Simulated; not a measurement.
## Formation energy and levels of the substitutional impurity Sb_O in SrO (Fm-3m)

Charge states of Sb_O in SrO (Fm-3m), set against the band edges. Model: a cell of 54 host atoms with 1 O taken out and 1 Sb put in.

Main program and level: unnamed code; place-levels on r2SCAN runs: charge-transition levels and formation energies with image-charge correction and potential alignment at the atomic sites; PAW set soft_1.

## (1) The starting structure

The cell holds 54 atoms: 27 Sr, 26 O and 1 Sb. Cell: a = 10.947 Å, b = 10.947 Å, c = 10.947 Å, α = 60.0°, β = 60.0°, γ = 60.0°. It derives from SrO (space group Fm-3m). Nearest the centre at fractional (0.667, 0.667, 0.333): Sb52 at 0.00 Å, Sr27 at 2.58 Å, Sr33 at 2.58 Å, Sr31 at 2.58 Å, Sr43 at 2.58 Å, Sr45 at 2.58 Å, Sr49 at 2.58 Å, O46 at 3.65 Å.

Screening for the image-charge correction: ε∞ = 3.86, ε0 = 21.43, computed on the host (DFPT, PBEsol, on the r2SCAN cell), and a cell off the functional's own equilibrium shifts the ionic part.

The cell's shortest repeat is 10.9 Å.

## (2) The runs of each charge state

Levels follow from differences of total energies between charge states, each relaxed by itself.

Each atom starts 0.05 Å or so off its site in a random direction: a symmetric start keeps its symmetry, and would miss off-centre moves and Jahn–Teller distortions. Forces are taken at one point at (¼, ¼, ¼). The cell holds 1 electron more than the neutral one, with a uniform background that keeps it neutral on the whole.

The sampling was tested on the host first: at the k-points planned (1x1x1 shifted 0.25 0.25 0.25) its energy lies 0.003 eV an atom from the dense-mesh value, under the bound of 0.02 eV set for this test; that bounds the host's error, not the defect's.

One state's input; the others differ in charge, spin, start and seed, and in occupations where the table says so.

qm1.relax/input.yaml

```yaml
crystal:
  lattice:
    - [0.0, 7.74040792, 7.74040792]
    - [7.74040792, 0.0, 7.74040792]
    - [7.74040792, 7.74040792, 0.0]
  atoms:
    - { symbol: Sr, position: [0.16666667, 0.16666667, 0.16666667] }
    - { symbol: O, position: [0.0, 0.0, 0.0] }
[... 7 atom lines left out ...]
    - { symbol: O, position: [0.0, 0.33333333, 0.33333333] }
[... 3 atom lines left out ...]
    - { symbol: O, position: [0.0, 0.66666667, 0.0] }
[... 1 atom line left out ...]
    - { symbol: O, position: [0.0, 0.66666667, 0.33333333] }
[... 5 atom lines left out ...]
    - { symbol: O, position: [0.33333333, 0.0, 0.33333333] }
[... 4 atom lines left out ...]
    - { symbol: Sr, position: [0.5, 0.5, 0.5] }
[... 3 atom lines left out ...]
    - { symbol: Sr, position: [0.5, 0.83333333, 0.16666667] }
[... 1 atom line left out ...]
    - { symbol: Sr, position: [0.5, 0.83333333, 0.5] }
    - { symbol: O, position: [0.33333333, 0.66666667, 0.33333333] }
[... 1 atom line left out ...]
    - { symbol: O, position: [0.33333333, 0.66666667, 0.66666667] }
[... 1 atom line left out ...]
    - { symbol: O, position: [0.66666667, 0.0, 0.0] }
    - { symbol: Sr, position: [0.83333333, 0.16666667, 0.5] }
    - { symbol: O, position: [0.66666667, 0.0, 0.33333333] }
[... 2 atom lines left out ...]
    - { symbol: Sr, position: [0.83333333, 0.5, 0.16666667] }
[... 1 atom line left out ...]
    - { symbol: Sr, position: [0.83333333, 0.5, 0.5] }
    - { symbol: O, position: [0.66666667, 0.33333333, 0.33333333] }
[... 1 atom line left out ...]
    - { symbol: O, position: [0.66666667, 0.33333333, 0.66666667] }
    - { symbol: Sr, position: [0.83333333, 0.83333333, 0.16666667] }
    - { symbol: O, position: [0.66666667, 0.66666667, 0.0] }
[... 1 atom line left out ...]
    - { symbol: Sb, position: [0.66666667, 0.66666667, 0.33333333] }
[... 1 atom line left out ...]
    - { symbol: O, position: [0.66666667, 0.66666667, 0.66666667] }
  host:
    repeats: [3, 3, 3]
    atoms:
      - { symbol: Sr, position: [0.5, 0.5, 0.5] }
      - { symbol: O, position: [0.0, 0.0, 0.0] }
total_charge: -1
basis:
  ecutwfc: 500
  xc_grid: 2
hamiltonian:
  xc: r2scan
  pseudopotentials: { kind: paw, paw: { folder: soft_1 } }
kpoints:
  mp_grid: { grid: [1, 1, 1], shift: [0.25, 0.25, 0.25] }
scf:
  occupations: { method: fixed }
  max_iter: 60
output:
  forces: true
  charged_corrections:
    epsilon: 3.86
    static_epsilon: 21.43
    defect_position: [0.666667, 0.666667, 0.333333]
relax:
  f_tol: 0.02
  max_steps: 80
  random_displacement: { amplitude: 0.05, seed: 8927 }
checkpoint:
  write: "../qm1.relax.run"
  compress: false
  write_wavefunctions: true
  write_every: 100000
```

Launch:

```sh
$ dft run input.yaml --threads 4 --pin off --max-ram 15073MiB --backend cpu --events-out ev --progress --plain --runs-dir out
```

The relaxed structure is kept and the sampling changed to a 2×2×2 shifted mesh.

The run of this state that the levels use, under r2SCAN:

qm1.point/input.yaml

```yaml
crystal:
  checkpoint: "../qm1.relax.run"
  host: checkpoint
total_charge: -1
basis:
  ecutwfc: 500
  xc_grid: 2
hamiltonian:
  xc: r2scan
  pseudopotentials: { kind: paw, paw: { folder: soft_1 } }
kpoints:
  mp_grid: { grid: [2, 2, 2], shift: [0.5, 0.5, 0.5] }
scf:
  occupations: { method: fermi_dirac, width: 0.01 }
  max_iter: 60
output:
  forces: true
  eigenvalues: true
  charged_corrections:
    epsilon: 3.86
    static_epsilon: 21.43
    defect_position: [0.666667, 0.666667, 0.333333]
  eigenstates: { localisation: true }
  populations: true
  band_densities: [{ bands: [v1, v1] }, { bands: [c1, c1] }]
  write_density: true
  write_potential: true
  volumetric_format: npy
checkpoint:
  read: "../qm1.relax.run"
  write: "../qm1.point.run"
  compress: false
  write_wavefunctions: false
  write_every: 100000
```

Relaxations under r2SCAN at one point at (¼, ¼, ¼); times on 4 threads of Arm Neoverse V2, shared host:

```csv
charge,moment (μB),occupations,outcome,steps,largest displacement against the far atoms (Å),time
−1,0,fixed,converged,6,0.27,2.1 min
0,1,fixed,converged,6,0.31,7.7 min
+1,0,fixed,not converged,-,-,68 s
+1,0,fermi-dirac,converged,6,0.32,2.9 min
+1,2,fixed,converged,6,0.33,5.8 min
```

Single points under r2SCAN at a 2×2×2 shifted mesh; times on 4 threads of Arm Neoverse V2, shared host:

```csv
charge,moment (μB),occupations,outcome,time
−1,0,fermi-dirac,converged,2.2 min
0,1,fermi-dirac,converged,8.3 min
+1,0,fermi-dirac,converged,2.4 min
+1,2,fermi-dirac,converged,6.7 min
```

Distances (Å) from Sb52 to the nearest atoms after relaxation with r2SCAN:

```csv
charge,moment (μB),1.,2.,3.,4.,5.,6.
−1,0,Sr 2.85,Sr 2.85,Sr 2.85,Sr 2.85,Sr 2.85,Sr 2.85
0,1,Sr 2.87,Sr 2.87,Sr 2.88,Sr 2.88,Sr 2.88,Sr 2.88
+1,0,Sr 2.90,Sr 2.90,Sr 2.90,Sr 2.90,Sr 2.90,Sr 2.90
+1,2,Sr 2.90,Sr 2.91,Sr 2.91,Sr 2.91,Sr 2.91,Sr 2.91
```

## (3) place-levels, r2SCAN

A charged cell interacts with its images and the background, and its potential has another zero than the host's. place-levels removes the first by a point-charge model, screened by the static dielectric constant since the ions have relaxed around the charge, and the second by comparing potentials at atoms far from the defect.

The host is a run of the defect-free crystal in the same cutoffs, grids and k-points, so that basis and sampling errors cancel in part in the differences. Its band edges come from a run of the primitive cell that searches the zone for them. Chemical potentials are energies per atom of O (O2 molecule) and Sb (A7 rhombohedral), run with the same functional and cutoff.

levels.point.yaml

```yaml
host:
  run: host.point.run
  levels_from: { run: edges.point.run }
states: [qm1.point.run, q0_M1.point.run, qp1.point.run, qp1_M2.point.run]
geometry_from:
  qm1.point.run: qm1.relax.run
  q0_M1.point.run: q0_M1.relax.run
  qp1.point.run: qp1.relax_smeared.run
  qp1_M2.point.run: qp1_M2.relax.run
chemical_potentials:
  O:
    energy: -565.989614
    dataset: <sha256 of the dataset>
  Sb:
    energy: -6499.197686
    dataset: <sha256 of the dataset>
epsilon: 3.86
static_epsilon: 21.43
vertical:
  - { from: qm1.point.run, to: qm1.point_neutral.run }
  - { from: qp1.point.run, to: qp1.point_neutral.run }
  - { from: qp1_M2.point.run, to: qp1_M2.point_neutral.run }
```

Launch:

```sh
$ dft place-levels levels.point.yaml -- --threads 4 --pin off --max-ram 15073MiB
```

Numbers of over 12 decimals in the logs are rounded to 6 here.

Log:

```text
[... repeated set-up lines and file paths are left out, and long positions are rounded to six places ...]
(+1/0) 1.340 eV above the valence edge, 2.459 eV under the conduction edge
(0/-1) 1.983 eV above the valence edge, 1.816 eV under the conduction edge
formation energy of charge +1: +8.234 eV with the Fermi level at the valence edge
formation energy of charge 0: +9.574 eV with the Fermi level at the valence edge
formation energy of charge -1: +11.557 eV with the Fermi level at the valence edge
vertical -1 to 0: no energy, since no alignment is typed
  the change from vertical[0].from (qm1.point.run) to vertical[0].to (qm1.point_neutral.run): by its potential at epsilon 3.86 it stands at 0.666 0.667 0.333, with an rms radius of about 2.2 Å (1.7 1.0 1.0 Å across the planes of the cell's vectors); [...]
vertical +1 to 0: no energy, since no alignment is typed
  the change from vertical[1].from (qp1.point.run) to vertical[1].to (qp1.point_neutral.run): by its potential at epsilon 3.86 it stands at 0.666 0.667 0.334, with an rms radius of about 3.0 Å (1.2 1.9 1.9 Å across the planes of the cell's vectors); [...]
vertical +1 to 0: no energy, since no alignment is typed
  the change from vertical[2].from (qp1_M2.point.run) to vertical[2].to (qp1_M2.point_neutral.run): by its potential at epsilon 3.86 it stands at 0.667 0.667 0.333, with an rms radius of about 2.5 Å (1.6 1.7 1.0 Å across the planes of the cell's vectors); [...]
  edges by r2scan of host.levels_from (edges.point.run), its mesh sampled to repeats of 32.84 Å (the valence edge +0.086 eV and the conduction edge -0.223 eV from those of the host's own run), gap 3.799 eV; the host is sampled to repeats of 21.89 Å
  the defect's cells are sampled to repeats of 21.89 Å, like sampling
  charge +1: -117363.4369 eV with its correction of +0.480 eV, at epsilon 21.43, aligned at sites: +0.3805 eV, mean over 21 atomic sites at or beyond 5.47 Å from the defect at [0.6667, 0.6667, 0.3333], with +0.000000 for the charge's moments and without [...]
  charge 0: +0.000 eV for its dipole among its images, +0.000 omitted
  charge -1: -117345.0823 eV with its correction of -0.259 eV, at epsilon 21.43, aligned at sites: +0.3583 eV, mean over 21 atomic sites at or beyond 5.47 Å from the defect at [0.6667, 0.6667, 0.3333], with +0.000000 for the charge's moments and without [...]
  charge +1: states[2] (qp1.point.run) stands 0.542 eV higher, with a moment of 0.00 μB against 2.00
  states[2] (qp1.point.run): levels filled in part (TS 0.023 eV): its energy is of no whole electron's
  of states[3] (qp1_M2.point.run): it parts from the run at its places by a charge that spreads by about 1.7 Å along one vector (1.5 Å or more is wide), by its potential at epsilon 3.86, taken for that of held ions (one typed too small widens it), where the [...]
  of states[1] (q0_M1.point.run): its alignment with the host at atomic sites is doubtful: the cell is too small to show whether the defect's potential has decayed: take a larger one; stability_check_not_made
  of states[0] (qm1.point.run): it parts from the run at its places by a charge that spreads by about 1.7 Å along one vector (1.5 Å or more is wide), by its potential at epsilon 3.86, taken for that of held ions (one typed too small widens it), where the cell [...]
  of states[2] (qp1.point.run): it parts from the run at its places by a charge that spreads by about 1.9 Å along one vector (1.5 Å or more is wide), by its potential at epsilon 3.86, taken for that of held ions (one typed too small widens it), where the cell [...]
  of vertical[0].from (qm1.point.run): it parts from the run at its places by a charge that spreads by about 1.7 Å along one vector (1.5 Å or more is wide), by its potential at epsilon 3.86, taken for that of held ions (one typed too small widens it), where [...]
  of vertical[0].to (qm1.point_neutral.run): stability_check_not_made
  vertical[1].from (qp1.point.run): levels filled in part (TS 0.023 eV): its energy is of no whole electron's
  of vertical[1].from (qp1.point.run): it parts from the run at its places by a charge that spreads by about 1.9 Å along one vector (1.5 Å or more is wide), by its potential at epsilon 3.86, taken for that of held ions (one typed too small widens it), where [...]
  of vertical[1].to (qp1.point_neutral.run): stability_check_not_made
  of vertical[2].from (qp1_M2.point.run): stability_check_not_made; [...]
  of vertical[2].to (qp1_M2.point_neutral.run): it set out from the moments of a save, which an earlier run chose (saved_moments_taken); stability_check_not_made
```

The job ended after 0.44 s (4 threads of Arm Neoverse V2, shared host).

Levels between the charges placed, in eV above the valence top:

```csv
,gap (eV),(+1/0),(0/−1)
r2SCAN,3.80,1.34,1.98
```

Corrections by state:

```csv
charge,moment (μB),image terms and alignment (eV),band filling (eV),ε used,"over the lowest of its charge, as the program ranks them, band filling apart (eV)"
+1,2.0,0.480,-,21.43,0.000
0,1.0,0.000,-,-,0.000
−1,0.0,-0.259,-,21.43,0.000
+1,0.0,0.472,-,21.43,0.542
```

The charged structures listed were also run neutral, and place-levels reads from each pair, by the potential or the spins, how wide the charge is by which they differ; that can be the carrier of either run.

```csv
charge,rms radius (Å),spread where it is widest against the cell (Å),wide from (Å),reading
+1,2.5,1.65,1.55,wide
−1,2.2,1.74,1.55,wide
```

The neutral runs of these pairs need not share the spin of the lowest neutral state, and very wide values only mean spread over the cell.

From the program's caveats on the states, each cut to its opening words:

- charge +1 (2 μB), −1: it parts from the run at its places by a charge that spreads by about 1.7 Å along one vector (1.5 Å or more is wide), by its potential at epsilon 3.86, taken [...]
- charge +1 (2 μB), 0 (1 μB), −1, +1: its alignment with the host at atomic sites is doubtful: the cell is too small to show whether the defect's potential has decayed: take a larger one
- charge +1 (2 μB), 0 (1 μB): flagged: stability check not made
- charge +1: it parts from the run at its places by a charge that spreads by about 1.9 Å along one vector (1.5 Å or more is wide), by its potential at epsilon 3.86, taken [...]

The host's formation energy from the elements is -2.976 eV per atom; it sets how far the chemical potentials can move.

Limit set by the element alone; other compounds of these elements are not counted. Chemical potentials from the elements' reference states: O 0.00 eV, Sr -5.95 eV, Sb 0.00 eV. Formation energies (O-rich), with the Fermi level at the valence top and at the conduction bottom (gap 3.80 eV):

```csv
charge,at valence top (eV),at conduction bottom (eV),correction included (eV)
+1,8.23,12.03,0.48
0,9.57,9.57,0.00
−1,11.56,7.76,-0.26
```

| Fermi level (eV) | lowest formation energy (eV) |
| --- | --- |
| 0.00 | 8.23 |
| 0.35 | 8.58 |
| 0.69 | 8.92 |
| 1.04 | 9.27 |
| 1.38 | 9.57 |
| 1.73 | 9.57 |
| 2.07 | 9.48 |
| 2.42 | 9.14 |
| 2.76 | 8.79 |
| 3.11 | 8.45 |
| 3.45 | 8.10 |
| 3.80 | 7.76 |

Limit set by the element alone; other compounds of these elements are not counted. Chemical potentials from the elements' reference states: Sr 0.00 eV, O -5.95 eV, Sb 0.00 eV. Formation energies (Sr-rich), with the Fermi level at the valence top and at the conduction bottom (gap 3.80 eV):

```csv
charge,at valence top (eV),at conduction bottom (eV),correction included (eV)
+1,2.28,6.08,0.48
0,3.62,3.62,0.00
−1,5.61,1.81,-0.26
```

```
Fermi level (eV)  lowest formation energy (eV)
            0.00                          2.28
            0.35                          2.63
            0.69                          2.97
            1.04                          3.32
            1.38                          3.62
            1.73                          3.62
            2.07                          3.53
            2.42                          3.19
            2.76                          2.84
            3.11                          2.50
            3.45                          2.15
            3.80                          1.81
```

## (4) Outcome

* gap of the host: 3.80 eV (r2SCAN)
* level (plus 1/0): 1.34 eV above the valence top
* level (0/minus 1): 1.98 eV above the valence top
* lowest of the charges placed, just above the valence top (0.02 eV): +1
* lowest of the charges placed, just below the conduction bottom (0.02 eV): −1
* lowest formation energy at mid-gap of the charges run, O-rich: 9.57 eV
* lowest formation energy at mid-gap of the charges run, Sr-rich: 3.62 eV

Of the charges placed (−1, 0 and +1), the lowest changes at 1.34 eV (+1/0) and 1.98 eV (0/−1) above the valence top, in a gap of 3.80 eV. Charges above +1 and below −1 were not placed, so these runs say nothing of levels that involve them. States placed: +1 at 2 μB and 0 μB; 0 at 1 μB; −1 at 0 μB. Other spin states or structures, where not listed, weren't placed. Sb is taken at its element; compounds, which aren't counted here, bound the chemical potentials and would shift these formation energies. The program doubts the alignment of potentials for at least one state, a sign that the cell is small. What this leaves open: r2SCAN makes the gap too small and tends to spread out bound carriers; where a gas molecule sets a chemical potential or the host's formation energy, its binding is uncorrected; spin–orbit coupling, which can matter with heavy atoms, is left out.

[Logs are printed without paths, hosts, clocks, repeated set-up lines and the standing remarks that a program may print on its own settings, such as how far it seeks lower states.]

[Hosts, paths, dates, database ids (printed as entryN), source tags and the programs' standing remarks are cut or masked in the printed files.]

[Where a table of states has a column of steps, it counts the stored structures, which are thinned; the runs took as many ionic steps or more.]

[A defect's name tells the site on which it was built; relaxed atoms can leave that site.]

[For some hosts the program warned that the k-mesh of the response run may be too coarse for force constants and the static dielectric constant; such warnings are not shown here.]
